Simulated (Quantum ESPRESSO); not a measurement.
# HgTe (Coloradoite): phonons by level of theory, part 3 of 5

Wanted: the same phonon run on HgTe (Coloradoite) at several levels.

Quantum ESPRESSO 7.5; DFT LDA, scalar-relativistic, plane waves, GBRV ultrasoft pseudopotentials.

So far, highest optical zone-centre mode (no LO-TO term) (cm⁻¹): step 6 (modes with the sum rule) 118; step 11 (PBE D3(BJ) GBRV ultrasoft, cell volume +5.0 %) 110.

The database entry behind the starting cell differs from later determinations by our own check (about 0.5 % short), so it need not match the best structure at ambient conditions.

## (12) Check by a frozen phonon, PBE+D3(BJ), GBRV ultrasoft

Level of this step: DFT PBE+D3(BJ), scalar-relativistic, plane waves, GBRV ultrasoft pseudopotentials (Quantum ESPRESSO).

The atoms are moved along one mode, by 0.015 Å at most in any Cartesian component, and the restoring forces give its frequency without the response code: a check of the response kernel of this functional.

The input, frozen.in:

```
&control
   calculation = 'scf'
   prefix = 'x'
   outdir = './tmp'
   pseudo_dir = './pseudo'
   tprnfor = .true.
/
&system
   ibrav = 2
   celldm(1) = 12.39722178
   nat = 2
   ntyp = 2
   ecutwfc = 40.0
   ecutrho = 240.0
   occupations = 'smearing'
   smearing = 'mv'
   degauss = 0.02
   vdw_corr = 'grimme-d3'
   dftd3_version = 4
   dftd3_threebody = .false.
/
&electrons
   conv_thr = 1.0d-11
   mixing_beta = 0.7
   electron_maxstep = 100
/
ATOMIC_SPECIES
 Hg    200.5920  Hg.upf
 Te    127.6000  Te.upf
ATOMIC_POSITIONS crystal
 Hg     0.001454371  -0.001454371   0.001454371
 Te     0.247713529   0.252286471   0.247713529
K_POINTS automatic
 12 12 12 0 0 0
```

Command:

```bash
OMP_NUM_THREADS=1 mpirun -n 4 pw.x -nk 4 -in frozen.in > frozen.out
```

Output:

```text
[banner, memory and clock lines left out]
Program PWSCF v.7.5

     G-vector sticks info

     bravais-lattice index     =            2
     lattice parameter (alat)  =      12.3972  a.u.
     unit-cell volume          =     476.3357 (a.u.)^3
     number of atoms/cell      =            2
     number of atomic types    =            2
     number of electrons       =        18.00
     number of Kohn-Sham states=           13
     kinetic-energy cutoff     =      40.0000  Ry
     charge density cutoff     =     240.0000  Ry
     scf convergence threshold =      1.0E-11
     mixing beta               =       0.7000
     number of iterations used =            8  plain     mixing
     Exchange-correlation= SLA  PW   PBE  PBE
                           (   1   4   3   4   0   0   0)

     celldm(1)=  12.397222  celldm(2)=   0.000000  celldm(3)=   0.000000
     celldm(4)=   0.000000  celldm(5)=   0.000000  celldm(6)=   0.000000

     crystal axes: (cart. coord. in units of alat)
               a(1) = (  -0.500000   0.000000   0.500000 )
               a(2) = (   0.000000   0.500000   0.500000 )
               a(3) = (  -0.500000   0.500000   0.000000 )

     reciprocal axes: (cart. coord. in units 2 pi/alat)
               b(1) = ( -1.000000 -1.000000  1.000000 )
               b(2) = (  1.000000  1.000000  1.000000 )
               b(3) = ( -1.000000  1.000000 -1.000000 )

     PseudoPot. # 1 for Hg read from file:
     ./pseudo/Hg.upf
     Pseudo is Ultrasoft + core correction, Zval = 12.0
     Using radial grid of  985 points,  6 beta functions with:
                l(1) =   0
                l(2) =   0
                l(3) =   1
                l(4) =   1
                l(5) =   2
                l(6) =   2
     Q(r) pseudized with  8 coefficients,  rinner =    2.000   2.000   2.000
                                                       2.000   2.000

     PseudoPot. # 2 for Te read from file:
     ./pseudo/Te.upf
     Pseudo is Ultrasoft + core correction, Zval =  6.0
     Using radial grid of  891 points,  5 beta functions with:
                l(1) =   0
                l(2) =   0
                l(3) =   1
                l(4) =   1
                l(5) =   2
     Q(r) pseudized with  6 coefficients,  rinner =    1.800   1.800   1.800
                                                       1.800   1.800

     atomic species   valence    mass     pseudopotential
     Hg               12.00   200.59200     Hg( 1.00)
     Te                6.00   127.60000     Te( 1.00)

      4 Sym. Ops. (no inversion) found

   Cartesian axes

     site n.     atom                  positions (alat units)
         1        Hg     tau(   1) = (  -0.0014544   0.0000000   0.0000000  )
         2        Te     tau(   2) = (  -0.2477135   0.2500000   0.2500000  )

     DFT-D3 Dispersion Correction (no 3-body):
       Reference C6 values for interpolation:

         atom   Coordination number   C6
         Te         0.000           851.07
         Te         0.981           850.20
         Te         1.964           837.16
         Hg         0.000           724.15
         Hg         1.990           597.72

       Values used:

         atom   Coordination number  R0_AB[au]  C6      C8
         Hg         4.129            3.175    597.72  60000.39
         Te         3.987            3.676    837.16  84978.05

         Molecular C6 ( Ry / a.u.^6 ) =      2843.59

     number of k points=   280  Marzari-Vanderbilt smearing, width (Ry)=  0.0200

     Number of k-points >= 100: set verbosity='high' to print them.

     Dense  grid:    29939 G-vectors     FFT dimensions: (  45,  45,  45)

     Smooth grid:    16361 G-vectors     FFT dimensions: (  36,  36,  36)

     Initial potential from superposition of free atoms

     starting charge      17.9997, renormalised to      18.0000
     Starting wfcs are   13 randomized atomic wfcs

     per-process dynamical memory:    59.1 Mb

     Self-consistent Calculation

     iteration #  1     ecut=    40.00 Ry     beta= 0.70
     Davidson diagonalization with overlap
     ethr =  1.00E-02,  avg # of iterations =  4.0

     Threshold (ethr) on eigenvalues was too large:
     Diagonalizing with lowered threshold

     Davidson diagonalization with overlap
     ethr =  2.55E-04,  avg # of iterations =  2.7

     WARNING: integrated charge=    18.00513872, expected=    18.00000000

     total energy              =    -134.32565857 Ry
     estimated scf accuracy    <       0.04817937 Ry

     iteration #  2     ecut=    40.00 Ry     beta= 0.70
     Davidson diagonalization with overlap
     ethr =  2.68E-04,  avg # of iterations =  2.2

     WARNING: integrated charge=    18.00323733, expected=    18.00000000

     total energy              =    -134.33955752 Ry
     estimated scf accuracy    <       0.03938528 Ry

     iteration #  3     ecut=    40.00 Ry     beta= 0.70
     Davidson diagonalization with overlap
     ethr =  2.19E-04,  avg # of iterations =  2.0

     WARNING: integrated charge=    18.00747038, expected=    18.00000000

     total energy              =    -134.34460280 Ry
     estimated scf accuracy    <       0.00054696 Ry

     iteration #  4     ecut=    40.00 Ry     beta= 0.70
     Davidson diagonalization with overlap
     ethr =  3.04E-06,  avg # of iterations =  6.1

     WARNING: integrated charge=    18.00887268, expected=    18.00000000

     total energy              =    -134.34478450 Ry
     estimated scf accuracy    <       0.00004136 Ry

     iteration #  5     ecut=    40.00 Ry     beta= 0.70
     Davidson diagonalization with overlap
     ethr =  2.30E-07,  avg # of iterations =  3.1

     WARNING: integrated charge=    18.00923255, expected=    18.00000000

     total energy              =    -134.34475987 Ry
     estimated scf accuracy    <       0.00000155 Ry

     iteration #  6     ecut=    40.00 Ry     beta= 0.70
     Davidson diagonalization with overlap
     ethr =  8.60E-09,  avg # of iterations =  4.3

     WARNING: integrated charge=    18.00934509, expected=    18.00000000

     total energy              =    -134.34475927 Ry
     estimated scf accuracy    <       0.00000021 Ry

     iteration #  7     ecut=    40.00 Ry     beta= 0.70
     Davidson diagonalization with overlap
     ethr =  1.17E-09,  avg # of iterations =  2.5

     WARNING: integrated charge=    18.00933179, expected=    18.00000000

     total energy              =    -134.34476163 Ry
     estimated scf accuracy    <       0.00000002 Ry

     iteration #  8     ecut=    40.00 Ry     beta= 0.70
     Davidson diagonalization with overlap
     ethr =  1.08E-10,  avg # of iterations =  2.8

     WARNING: integrated charge=    18.00933014, expected=    18.00000000

     total energy              =    -134.34476131 Ry
     estimated scf accuracy    <          2.6E-10 Ry

     iteration #  9     ecut=    40.00 Ry     beta= 0.70
     Davidson diagonalization with overlap
     ethr =  1.47E-12,  avg # of iterations =  4.8

     WARNING: integrated charge=    18.00932972, expected=    18.00000000

     total energy              =    -134.34476127 Ry
     estimated scf accuracy    <          3.0E-11 Ry

     iteration # 10     ecut=    40.00 Ry     beta= 0.70
     Davidson diagonalization with overlap
     ethr =  1.66E-13,  avg # of iterations =  2.2

     End of self-consistent calculation

     Number of k-points >= 100: set verbosity='high' to print the bands.

     the Fermi energy is     5.9168 ev

     WARNING: integrated charge=    18.00932965, expected=    18.00000000

!    total energy              =    -134.34476129 Ry
     estimated scf accuracy    <          5.5E-13 Ry
     smearing contrib. (-TS)   =       0.00017733 Ry
     internal energy E=F+TS    =    -134.34493861 Ry

     The total energy is F=E-TS. E is the sum of the following terms:
     one-electron contribution =     -34.62422101 Ry
     hartree contribution      =      29.71513574 Ry
     xc contribution           =     -53.50269035 Ry
     ewald contribution        =     -75.88289465 Ry
     DFT-D3 Dispersion         =      -0.05026835 Ry

     convergence has been achieved in  10 iterations

     Forces acting on atoms (cartesian axes, Ry/au):

     atom    1 type  1   force =     0.00329630   -0.00000000    0.00000000
     atom    2 type  2   force =    -0.00329630    0.00000000   -0.00000000

     Total force =     0.004662     Total SCF correction =     0.000000

     XML data file, charge density, pseudopotentials, collected wavefunctions
```

It took 40 s on 4 MPI ranks of Arm Neoverse V1, shared host.

This step gave:

```yaml
frequency_from_the_forces: 109.7 cm⁻¹
frequency_from_linear_response: 109.8 cm⁻¹
```

The forces give 109.7 cm⁻¹ against 109.8 cm⁻¹ from linear response after the sum rule.

## (13) Relaxing the cell and atoms, Wu-Cohen GGA, GBRV ultrasoft

The potential files stay those of the level before; they were made for another functional, which input_dft overrides.

This step: DFT Wu-Cohen GGA, scalar-relativistic, plane waves, GBRV ultrasoft pseudopotentials (Quantum ESPRESSO 7.5).

The input, relax.in:

```
&control
   calculation = 'vc-relax'
   prefix = 'x'
   outdir = './tmp'
   pseudo_dir = './pseudo'
   tprnfor = .true.
   tstress = .true.
   forc_conv_thr = 2.0d-05
   etot_conv_thr = 1.0d-07
   nstep = 40
/
&system
   ibrav = 2
   celldm(1) = 12.19600266
   nat = 2
   ntyp = 2
   ecutwfc = 48
   ecutrho = 288.0
   input_dft = 'wc'
   occupations = 'smearing'
   smearing = 'mv'
   degauss = 0.02
/
&electrons
   conv_thr = 1.0d-11
   mixing_beta = 0.7
   electron_maxstep = 100
/
&ions
/
&cell
   press_conv_thr = 0.2
/
ATOMIC_SPECIES
 Hg    200.5920  Hg.upf
 Te    127.6000  Te.upf
ATOMIC_POSITIONS crystal
 Hg     0.000000000   0.000000000   0.000000000
 Te     0.250000000   0.250000000   0.250000000
K_POINTS automatic
 10 10 10 0 0 0
```

Command:

```bash
OMP_NUM_THREADS=1 mpirun -n 4 pw.x -nk 4 -in relax.in > relax.out
```

Output:

```text
[banners, grids, parts of the stress and lines that vanish by symmetry left out]
[banner, memory and clock lines left out]
Program PWSCF v.7.5

[...]
Exchange-correlation= WC
                           (   1   4  11   4   0   0   0)
[...]
kinetic-energy cutoff     =      48.0000  Ry
     charge density cutoff     =     288.0000  Ry
     scf convergence threshold =      1.0E-11
[...]
energy convergence thresh.=      1.0E-07
     force convergence thresh. =      2.0E-05
     press convergence thresh. =      2.0E-01
     Exchange-correlation= WC
                           (   1   4  11   4   0   0   0)
[...]
24 Sym. Ops. (no inversion) found
[...]
number of k points=    47  Marzari-Vanderbilt smearing, width (Ry)=  0.0200
[...]
End of self-consistent calculation
[...]
the Fermi energy is     6.1203 ev
[...]
scf convergence threshold =      1.0E-13
[...]
press convergence thresh. =      2.0E-01
     Exchange-correlation= WC
                           (   1   4  11   4   0   0   0)
[...]
24 Sym. Ops. (no inversion) found
[...]
number of k points=    47  Marzari-Vanderbilt smearing, width (Ry)=  0.0200
[...]
c_bands:  1 eigenvalues not converged
[...]
End of self-consistent calculation
[...]
the Fermi energy is     5.6064 ev
!    total energy              =    -134.10988323 Ry
[...]
convergence has been achieved in  12 iterations
[...]
atom    1 type  1   force =     0.00000000    0.00000000    0.00000000
     atom    2 type  2   force =     0.00000000    0.00000000   -0.00000000
     Total force =     0.000000     Total SCF correction =     0.000000
[...]
total   stress  (Ry/bohr**3)                   (kbar)     P=       -0.06
[...]
XML data file, charge density, pseudopotentials, collected wavefunctions
```

Wall time 1.7 min (4 MPI ranks); 6.8 min of CPU time.

The steps of the relaxation:

| step | energy less that of the first step (eV) | largest force (eV/Å) | pressure (GPa) | volume (Å³) |
| --- | --- | --- | --- | --- |
| 1 | 0.0000 | 0.0000 | 1.76 | 67.20 |
| 2 | -0.0058 | 0.0000 | 1.31 | 67.81 |
| 3 | -0.0103 | 0.0000 | 0.84 | 68.48 |
| 4 | -0.0135 | 0.0000 | 0.18 | 69.49 |
| 5 | -0.0137 | 0.0000 | 0.01 | 69.77 |
| 6 | -0.0137 | 0.0000 | 0.00 | 69.79 |
| 7 | -0.0138 | 0.0000 | -0.01 | 69.79 |

| conventional cell, symmetrised | before | after | change |
| --- | --- | --- | --- |
| a (Å) | 6.454 | 6.535 | +1.3 % |
| b (Å) | 6.454 | 6.535 | +1.3 % |
| c (Å) | 6.454 | 6.535 | +1.3 % |
| volume (Å³/atom) | 33.60 | 34.89 | +3.8 % |

The relaxed structure:

```
Hg Te
1.0
    -3.26772    0.00000    3.26772
     0.00000    3.26772    3.26772
    -3.26772    3.26772    0.00000
Hg Te
1 1
Direct
  0.00000 0.00000 0.00000
  0.25000 0.25000 0.25000
```

Numbers from this step:

```
volume per atom : 34.89 Å³
pressure        : -0.006000 GPa
```

The volume changes by +3.8 % from the cell with which this run began.

## (14) Self-consistent run for the response, Wu-Cohen GGA, GBRV ultrasoft

The input, scf.in:

```
&control
   calculation = 'scf'
   prefix = 'x'
   outdir = './tmp'
   pseudo_dir = './pseudo'
   tprnfor = .true.
   tstress = .true.
/
&system
   ibrav = 2
   celldm(1) = 12.35020475
   nat = 2
   ntyp = 2
   ecutwfc = 40.0
   ecutrho = 240.0
   input_dft = 'wc'
   occupations = 'smearing'
   smearing = 'mv'
   degauss = 0.02
/
&electrons
   conv_thr = 1.0d-12
   mixing_beta = 0.7
   electron_maxstep = 100
/
ATOMIC_SPECIES
 Hg    200.5920  Hg.upf
 Te    127.6000  Te.upf
ATOMIC_POSITIONS crystal
 Hg     0.000000000   0.000000000   0.000000000
 Te     0.250000000   0.250000000   0.250000000
K_POINTS automatic
 12 12 12 0 0 0
```

Command:

```bash
OMP_NUM_THREADS=1 mpirun -n 4 pw.x -nk 4 -in scf.in > scf.out
```

Output:

```text
[banners, grids, parts of the stress and lines that vanish by symmetry left out]
[banner, memory and clock lines left out]
Program PWSCF v.7.5

[...]
Exchange-correlation= WC
                           (   1   4  11   4   0   0   0)
[...]
kinetic-energy cutoff     =      40.0000  Ry
     charge density cutoff     =     240.0000  Ry
     scf convergence threshold =      1.0E-12
[...]
Exchange-correlation= WC
                           (   1   4  11   4   0   0   0)
[...]
24 Sym. Ops. (no inversion) found
[...]
number of k points=    72  Marzari-Vanderbilt smearing, width (Ry)=  0.0200
[...]
End of self-consistent calculation
[...]
the Fermi energy is     5.5831 ev
!    total energy              =    -134.10987555 Ry
[...]
convergence has been achieved in  23 iterations
[...]
atom    1 type  1   force =     0.00000000    0.00000000    0.00000000
     atom    2 type  2   force =     0.00000000    0.00000000    0.00000000
     Total force =     0.000000     Total SCF correction =     0.000000
[...]
total   stress  (Ry/bohr**3)                   (kbar)     P=       -0.04
[...]
XML data file, charge density, pseudopotentials, collected wavefunctions
```

It took 21 s on 4 MPI ranks; 83 s of CPU time.

Read from the output:

```
pressure : -0.004 GPa
```

## (15) Zone-centre response, Wu-Cohen GGA, GBRV ultrasoft

It starts from a fresh copy of the ground state of step 14.

The input, ph.in:

```
phonons
&inputph
   prefix = 'x'
   outdir = './tmp'
   fildyn = 'g.dyn'
   tr2_ph = 1.0d-18
   alpha_mix(1) = 0.4
   nmix_ph = 8
/
0.000000000000 0.000000000000 0.000000000000
```

Command:

```bash
OMP_NUM_THREADS=1 mpirun -n 4 ph.x -nk 4 -in ph.in > ph.out
```

Output:

```text
[banners, grids, parts of the stress and lines that vanish by symmetry left out]
[banner, memory and clock lines left out]
Program PHONON v.7.5

[...]
Exchange-correlation= WC
                           (   1   4  11   4   0   0   0)
[...]
kinetic-energy cut-off    =      40.0000  Ry
     charge density cut-off    =     240.0000  Ry
     convergence threshold     =      1.0E-18
[...]
Exchange-correlation= WC
                           (   1   4  11   4   0   0   0)
[...]
q = (   0.0000000   0.0000000   0.0000000 )
     25 Sym.Ops. (with q -> -q+G )
     G cutoff =  927.2564  (  29603 G-vectors)     FFT grid: ( 45, 45, 45)
     G cutoff =  618.1709  (  16145 G-vectors)  smooth grid: ( 36, 36, 36)
     number of k points=    72  Marzari-Vanderbilt smearing, width (Ry)=  0.0200
[...]
Mode symmetry, T_d (-43m)  point group:
[...]
Representation #   1 modes #   1   2   3
[...]
End of self-consistent calculation
     Convergence has been achieved
     Representation #   2 modes #   4   5   6
[...]
End of self-consistent calculation
     Convergence has been achieved
[...]
q = (    0.000000000   0.000000000   0.000000000 )
[...]
freq (    1) =      -0.030888 [THz] =      -1.030322 [cm-1]
     freq (    2) =      -0.030888 [THz] =      -1.030322 [cm-1]
     freq (    3) =      -0.030888 [THz] =      -1.030322 [cm-1]
     freq (    4) =       3.340126 [THz] =     111.414612 [cm-1]
     freq (    5) =       3.340126 [THz] =     111.414612 [cm-1]
     freq (    6) =       3.340126 [THz] =     111.414612 [cm-1]
[...]
Mode symmetry, T_d (-43m)  point group:
     freq (   1-   3) =         -1.0  [cm-1]   --> T_2  G_15 P_4   I+R
     freq (   4-   6) =        111.4  [cm-1]   --> T_2  G_15 P_4   I+R
```

Elapsed: 2.8 min, on 4 MPI ranks.

This step gave:

| Item | Value |
| --- | --- |
| largest acoustic frequency at the zone centre before the sum rule | -1.03 cm⁻¹ |
| highest optical zone-centre mode (no LO-TO term) | 111.4 cm⁻¹ |
| lowest optical zone-centre mode | 111.4 cm⁻¹ |

The acoustic modes at Γ come out as far as 1.0 cm⁻¹ from zero, where they should vanish, a small numerical error.

## (16) Zone-centre analysis, Wu-Cohen GGA, GBRV ultrasoft

The input, dynmat.in:

```
&input
   fildyn = 'g.dyn'
   asr = 'simple'
   fileig = 'dynmat.eig'
/
```

Command:

```bash
dynmat.x -in dynmat.in > dynmat.out
```

Output:

```text
[banner, memory and clock lines left out]
Program DYNMAT v.7.5

     Reading Dynamical Matrix from file g.dyn
     ...Force constants read
     ...epsilon and Z* not read (not found on file)
     A direction for q was not specified:TO-LO splitting will be absent

     Polarizability (A^3 units)
     multiply by 1.000000 for Clausius-Mossotti correction
         0.000000    0.000000    0.000000
         0.000000    0.000000    0.000000
         0.000000    0.000000    0.000000

     IR activities are in (D/A)^2/amu units

# mode   [cm-1]    [THz]      IR
    1     -0.00   -0.0000    0.0000
    2     -0.00   -0.0000    0.0000
    3      0.00    0.0000    0.0000
    4    111.42    3.3403    0.0000
    5    111.42    3.3403    0.0000
    6    111.42    3.3403    0.0000
```

Elapsed: 0.45 s, on 1 thread.

Unit eigenvectors of the mass-weighted matrix after the sum rule; no LO-TO term. Modes at Γ, with each element's share of the kinetic energy:

| mode | frequency (cm⁻¹) | symmetry | Hg % | Te % |
| --- | --- | --- | --- | --- |
| 1 | 0.0 | acoustic | 61 | 39 |
| 2 | 0.0 | acoustic | 61 | 39 |
| 3 | 0.0 | acoustic | 61 | 39 |
| 4 | 111.4 | T2 | 39 | 61 |
| 5 | 111.4 | T2 | 39 | 61 |
| 6 | 111.4 | T2 | 39 | 61 |

With Wu-Cohen GGA and GBRV ultrasoft the highest optical mode lies at 111 cm⁻¹, -5.7 % from the first level, in a cell 3.8 % larger.

(Part 3 of 5 ends here.)

[Host names and launcher messages were left out of these logs when they were recorded.]

[Logs are printed without paths, hosts, clocks, repeated set-up lines and the standing remarks that a program may print on its own settings, such as how far it seeks lower states.]

[Hosts, paths, dates, database ids (printed as entryN), source tags and the programs' standing remarks are cut or masked in the printed files.]
